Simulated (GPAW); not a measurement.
# A resonance of the Mg K edge of MgO (P6_3mc) against bond length

The cell was scaled uniformly, with the atoms at fixed fractional places, and the Mg K spectrum of atom 1 (3 O at 1.97 Å and 1 O at 1.99 Å (tetrahedral, site symmetry 3m) at V × 1) was computed each time (GPAW, LDA, full core hole (charged cell), 12-atom cell with 5.7 Å between holes, 5×5×5 k points, dipole transitions, Gaussian full width 0.9 eV up to 4 eV, rising linearly to 3.5 eV at 25 eV). One of the maxima over 12 eV that can be followed through the series is drawn at random; its energy counts from each run's own zero, the lowest empty level, and is refined by a parabola through three grid points.

| volume | nearest distance R (Å) | maximum (eV) |
| --- | --- | --- |
| V × 0.94 | 1.933 | 19.47 |
| V × 0.97 | 1.953 | 19.12 |
| V × 1 | 1.973 | ? |
| V × 1.03 | 1.993 | 18.45 |
| V × 1.06 | 2.012 | 18.14 |

**Question.** A scattering resonance should follow E = a + b/R². Fit this to the given rows and predict the maximum at V × 1.

With x = 1/R²: 0.26763, 0.26218, 0.25176 and 0.24703 Å⁻², mean 0.25715; the mean of E is 18.795 eV. Σ(x − x̄)(E − Ē) = 0.0172 and Σ(x − x̄)² = 0.0002666, so b = 64.5 eV Å² and a = 18.795 − 64.5 × 0.25715 = 2.21 eV. The line passes the given rows within 0.00 eV. At R = 1.973 Å, x = 0.25689 and E = 18.78 eV. The run gives 18.78 eV: the interpolation misses by -0.00 eV, against a total move of 1.33 eV over the series. The offset a shouldn't be read as the rule's energy origin: the zero itself moves with volume. Over so small a range of R any smooth trend fits this form. The holes are only 5.7 Å apart, so the shape is probably not converged with cell size; no larger cell was run here. The mesh is coarse (0.27 Å⁻¹ between points), so small maxima may be mesh ripples.

Wall times in the study that this comes from, which may hold more runs than are used here (GPAW, LDA, MgO, cutoff 500 eV), all on 4 MPI ranks of Intel Xeon Platinum 8488C (Sapphire Rapids), shared host:

| run | atoms | k-mesh | spectrum's k-mesh | empty bands | core hole | wall time |
| --- | --- | --- | --- | --- | --- | --- |
| SCF | 4 | 9×9×5 | – | – | – | 14 s |
| core-level spectrum | 12 | 4×4×4 | 5×5×5 | 87 | FCH | 2.1 min |
| core-level spectrum | 12 | 4×4×4 | 5×5×5 | 82 | FCH | 2 min |
| core-level spectrum | 12 | 4×4×4 | 5×5×5 | 85 | FCH | 2 min |
| core-level spectrum | 12 | 4×4×4 | 5×5×5 | 90 | FCH | 2 min |
| core-level spectrum | 12 | 4×4×4 | 5×5×5 | 92 | FCH | 2 min |

[Hosts, paths, dates, database ids (printed as entryN), source tags and the programs' standing remarks are cut or masked in the printed files.]

[Lists of maxima count a maximum above −3 eV only where it reaches 4 % of the highest in the window and stands out from its surroundings by 2 % of it (1.5 % where it reaches 55 %); shoulders and weaker maxima are passed over, and of the rest the first, up to two pre-edge ones and the few strongest are named.]
